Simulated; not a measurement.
# SiC (F-43m): V_Si, q = +1, part 2 of 2

How does the lattice of SiC (F-43m) respond to V_Si at charge +1, and which states lie at the filling edge? The model is a cell of 64 host atoms with 1 Si taken out.

Plane-wave PAW DFT, r2SCAN; relaxation and single points of a defect supercell at fixed charge in a uniform background.

So far: Starting point; Relaxing the atoms, r2SCAN.

## Step 3: Levels and charges at this geometry

Level of this step: plane-wave PAW DFT, r2SCAN; single point of a charged defect supercell on the structure relaxed with r2SCAN; PAW set soft_1.

The relaxed structure is kept and the sampling changed to a 2×2×2 shifted mesh. This run also reports how far each state near the gap is spread, and the spin density at the nuclei.

The sampling is now a 2×2×2 shifted mesh.

Contents of qp1_M1.point/input.yaml:

```yaml
crystal:
  checkpoint: "../qp1_M1.relax.run"
  host: checkpoint
total_charge: 1
basis:
  ecutwfc: 500
  xc_grid: 2
hamiltonian:
  xc: r2scan
  pseudopotentials: { kind: paw, paw: { folder: soft_1 } }
kpoints:
  mp_grid: { grid: [2, 2, 2], shift: [0.5, 0.5, 0.5] }
magnetization:
  spin_polarized: true
  initial_magnetization: 1
  spin_locking: { lock_magnetization: hard }
scf:
  occupations: { method: fermi_dirac, width: 0.01 }
  max_iter: 100
output:
  forces: true
  eigenvalues: true
  charged_corrections:
    epsilon: 7.06
    static_epsilon: 10.43
    defect_position: [0.5, 0.5, 0.5]
  eigenstates: { localisation: true }
  populations: true
  efg: {}
checkpoint:
  read: "../qp1_M1.relax.run"
  write: "../qp1_M1.point.run"
  compress: false
  write_wavefunctions: false
  write_every: 100000
```

Launch:

```console
> dft run input.yaml --threads 8 --pin off --max-ram 15073MiB --backend cpu --events-out ev --progress --plain --runs-dir out
```

Numbers of over 12 decimals in the logs are rounded to 6 here.

What it wrote:

```text
[...]
crystal.checkpoint: the structure is that of <dir>, a `relax` run, at its step 6: its result, under r2scan at a charge of 1 e; 63 atoms read, 0 with a starting moment; crystal.structure_sha256 for this input is
[...]
Crystal: 63 atoms, lattice volume = 661.501 Å³
Basis set: ecut = 500 eV, 16831 PW (Γ), exchange–correlation on 128×128×128 points (8 copies of the dense FFT grid, shifted against one another)
Bands: 189, of which v1, the nominal top of the filled ones, is band 126 counted from 1 (125 counted from 0)
Symmetry: 1 space group operations
[...]
k-points: 4 of 8 (time reversal used)
[...]
Stability of the state it starts from, as read at its close in the collinear treatment: not read, because the mixer in use, unlike msr1, does not test its closes by its own steps (another_mixer); its run was given moments
Starting moments: Σ|m| = 1 μB on 63 of 63 sites; this step starts from the density that it was given
[...]
SCF iter  13: F=-27884.994111 eV  HF=-27884.994111 eV  |F-HF|=1.32e-9  |Δ(HF+E_count)|=   1.24e-9  Δρ=9.70e-7 (↑9.70e-7 ↓6.71e-7)  dr2=1.39e-8  dr2_τ=2.40e-10  dr2_m=1.82e-9  M=1.000 μB ∫|m|=2.988 μB  ethr=2.22e-11  ⟨swp⟩=4.6  Hψ=4613  notcnv=0
SCF 1 converged in 13 iterations: F = -27884.994111 eV  dr2 = 1.39e-8
[...]
this state was not tested for a lower state beside it, because the mixer in use, unlike msr1, does not test its closes by its own steps (another_mixer; see scf.mixing.algorithm and scf.lower_state_search)
SCF converged after 13 iterations
Magnetization: 1.0000 μB (126.0000 up, 125.0000 down)
Absolute magnetization: 2.9975 μB (∫|ρ↑−ρ↓|, with the PAW one-centre terms)
[...]
Per-site moments (μB) at R_I (Å): [(-2.6288799786543435e-6, 0.777216), (-0.000245807, 0.775606), (-0.00025309, 0.775509), [... 60 left out ...]
Free energy (F): -27884.994111 eV
[...]
Internal energy: -27884.990912 eV  (E = F + TS)
E sigma→0 (E₀):  -27884.992511 eV
Entropy (-TS):   -0.003199 eV (-0.051 meV/atom)
Fermi energy:    9.176211 (↑ 9.176211, ↓ 9.088429) eV
[...]
--- Forces (eV/Å), atoms counted from 1 ---
  atom   1  Si    -0.04285748    -0.04300197     0.05495859
  atom   2  Si    -0.15701453     0.00790634     0.01295889
  [... 5 atoms left out ...]
  atom   8  C     -0.02303622    -0.02421191     0.03927157
  [... 10 atoms left out ...]
  atom  19  Si    -0.05691382    -0.05568634    -0.33740672
  [... 11 atoms left out ...]
  atom  31  C     -0.07429418     0.02293797     0.06919716
  [... 2 atoms left out ...]
  atom  34  Si     0.30900106    -0.07215350     0.10092085
  [... 7 atoms left out ...]
  atom  42  Si     0.19211466     0.07090373     0.08511435
  [... 1 atom left out ...]
  atom  44  Si     0.07099937     0.19187363     0.08494880
  [... 1 atom left out ...]
  atom  46  C     -0.08167849    -0.08214372    -0.01727453
  [... 3 atoms left out ...]
  atom  50  Si     0.19297174    -0.07742262    -0.05996759
  atom  51  Si     0.05885149    -0.06319354    -0.22260851
  [... 1 atom left out ...]
  atom  53  C      0.02192309    -0.07606976     0.06718156
  [... 10 atoms left out ...]
  max |Σ_I F_I| component: 2.90e-3 eV/Å
--- PAW observables at the nuclei: V_zz in 10²¹ V/m², potentials from the cell's mean, atoms counted from 1 ---
  [... 14 lines on atoms farther from the defect left out ...]
  atom   8  C  V_zz =    +4.808494   η = 0.0011   by run symmetry: allowed
            electrostatic potential = -417.684807 V   contact ρ = 867.315798 e/Å³   contact ρ_s (e/Å³): all electrons +0.721385, valence +1.140719
  [... 20 lines on atoms farther from the defect left out ...]
  atom  19  Si V_zz =    -1.034994   η = 0.8441   by run symmetry: allowed
[...]
atom  31  C  V_zz =    +5.768423   η = 0.0121   by run symmetry: allowed
[...]
atom  34  Si V_zz =    -1.127903   η = 0.8340   by run symmetry: allowed
[...]
atom  42  Si V_zz =    +1.220509   η = 0.5130   by run symmetry: allowed
[...]
atom  44  Si V_zz =    +1.220722   η = 0.5125   by run symmetry: allowed
[...]
atom  46  C  V_zz =    +5.235533   η = 0.0052   by run symmetry: allowed
[...]
atom  50  Si V_zz =    +1.446492   η = 0.3684   by run symmetry: allowed
[...]
atom  51  Si V_zz =    +1.594676   η = 0.3448   by run symmetry: allowed
[...]
atom  53  C  V_zz =    +5.757889   η = 0.0122   by run symmetry: allowed
[...]
--- Charged-cell corrections in eV (Makov–Payne, q = +1.000 e, ε = 7.060 of the electrons, 10.430 with the ions) ---
[...]
E_corr1          = +0.332082  (monopole, q²α_M/2εL)
  F Makov-Payne    = n/a  (the rows are of the electrons' constant alone; dft place-levels tells what screens the charge)
[...]
--- Band table (eV; the first three rows and the last of 8) ---
[...]
[... further k-points left out ...]
--- Löwdin populations: 63 sites ---
  site symbol       q [e]    m [muB]
     0     Si      2.9365     0.0024
     1     Si      2.9337     0.0003
  [... 5 atoms left out ...]
     7      C      4.7148     0.6582
  [... 10 atoms left out ...]
    18     Si      2.9319    -0.0223
  [... 11 atoms left out ...]
    30      C      4.6810     0.5527
  [... 2 atoms left out ...]
    33     Si      2.9301    -0.0195
  [... 7 atoms left out ...]
    41     Si      2.9356     0.0226
  [... 1 atom left out ...]
    43     Si      2.9356     0.0226
  [... 1 atom left out ...]
    45      C      4.7064    -0.6382
  [... 3 atoms left out ...]
    49     Si      2.9374    -0.0196
    50     Si      2.9362    -0.0164
  [... 1 atom left out ...]
    52      C      4.6813     0.5541
  [... 10 atoms left out ...]
  spilling = 0.010177 (of n_electrons = 251.000000)
```

It took 2.7 min on 8 threads of Arm Neoverse N1, shared host; peak memory 5.7 GiB; 18 min of CPU time.

Under r2SCAN at a 2×2×2 shifted mesh the largest force component on this structure is 0.37 eV/Å, so it isn't at rest in these settings.

From eigenstates.tsv, first k-point; energies on the run's zero. The participation number counts the atoms that a state is spread over, of 63; bands count from 0.

```csv
spin,band,energy (eV),occupation,participation,largest share on,share
down,119,8.219,1.00,31.4,C46,0.10
down,120,8.277,1.00,37.8,C39,0.06
down,121,8.413,1.00,41.5,C54,0.04
down,122,8.418,1.00,19.5,C46,0.18
down,123,8.701,1.00,44.6,C5,0.04
down,124,8.721,1.00,46.6,C6,0.04
down,125,9.910,0.00,11.3,C8,0.16
down,126,10.369,0.00,5.3,C8,0.40
down,127,10.676,0.00,5.4,C53,0.30
down,128,11.861,0.00,58.9,Si17,0.03
down,129,11.861,0.00,58.6,Si3,0.03
up,120,8.244,1.00,35.8,C39,0.07
up,121,8.300,1.00,40.1,C22,0.06
up,122,8.419,1.00,41.3,C45,0.04
up,123,8.596,1.00,6.4,C8,0.38
up,124,8.633,1.00,40.8,C60,0.05
up,125,8.708,1.00,40.0,C8,0.08
up,126,9.276,0.00,9.4,C31,0.22
up,127,10.498,0.00,3.4,C46,0.53
up,128,11.847,0.00,58.7,Si17,0.03
up,129,11.863,0.00,58.9,Si3,0.03
up,130,11.913,0.00,58.8,Si1,0.02
```

Löwdin populations of the atoms near the centre, and their excess over far atoms of the same element, which can also hold differences between inequivalent host sites (the log counts sites from 0):

```csv
atom,distance from the centre (Å),electrons,excess
C46,2.07,4.706,-0.240
C8,2.09,4.715,-0.232
C53,2.12,4.681,-0.265
C31,2.12,4.681,-0.265
Si44,3.08,2.936,0.000
Si42,3.08,2.936,0.000
Si51,3.09,2.936,0.000
Si34,3.09,2.930,-0.006
```

The largest moments in the atoms' spheres: C8 0.33, C46 -0.31, C53 0.28, C31 0.28, C47 -0.03, C45 -0.03 μB.

From the caveats of place-levels on the r2SCAN run of this state at a 2×2×2 shifted mesh, each cut to its opening words:

- charge +1 (1 μB): it parts from the run at its places by a charge that spreads by about 1.7 Å along one vector (1.5 Å or more is wide), by its potential at epsilon 7.06, taken [...]
- charge +1 (1 μB): the host's ions (past the first shell or, of a walk that freed a part, those that it held) aren't shown at rest: they stand up to 0.039 Å off their sites, 0.76 [...]
- charge +1 (1 μB): its displacements don't fall off away from the defect: farther atoms stand 0.011 Å off the host's places
- charge +1 (1 μB): flagged: stability check not made

## Step 4: What came out

```
charge                                                                 : +1
total moment                                                           : 1.00 μB, locked in the input
energy gained in the first finished relaxation of this state as set up : 2.84 eV, from the randomly displaced start
largest displacement from the ideal sites                              : 0.23 Å
atoms nearest to the centre                                            : C 2.07, C 2.09, C 2.12, C 2.12, Si 3.08, Si 3.08, Si 3.09, Si 3.09, Si 3.09, Si 3.09, Si 3.09, Si 3.09, Si 3.09, Si 3.09 Å
states at the filling edge                                             : filled in part
```

In words: At charge +1 the cell relaxes by 2.84 eV from its start (a figure that depends in part on that start) in its first finished relaxation; after the last one (r2SCAN) atoms stand up to 0.23 Å from the ideal sites. place-levels (r2SCAN) holds charge +1 at 1 μB (lowest) and 3 μB (0.35 eV over the lowest), and puts (+2/+1) at -0.35 eV (with band filling) and (+1/0) at -0.02 eV above the valence top, with a gap of 1.69 eV. The energy fell by 2.835 eV from the randomly displaced start; against the sites as typed, C31 ends farthest off, by 0.23 Å, once the mean shift is taken out. Against a neutral run at the same places, place-levels reads the difference in charge as wide (1.68 Å where it is widest against the cell, wide from 1.51 Å); the carrier so read can be that of either run. Under r2SCAN at a 2×2×2 shifted mesh, some levels at the filling edge are filled in part, under a smearing of 0.01 eV. Limits: the images are only 8.7 Å apart; r2SCAN makes the gap too small and tends to spread out bound carriers; force components of up to 0.37 eV/Å remain in a run at the final settings.

[Logs are printed without paths, hosts, clocks, repeated set-up lines and the standing remarks that a program may print on its own settings, such as how far it seeks lower states.]

[Hosts, paths, dates, database ids (printed as entryN), source tags and the programs' standing remarks are cut or masked in the printed files.]

[A defect's name tells the site on which it was built; relaxed atoms can leave that site.]

[For some hosts the program warned that the k-mesh of the response run may be too coarse for force constants and the static dielectric constant; such warnings are not shown here.]
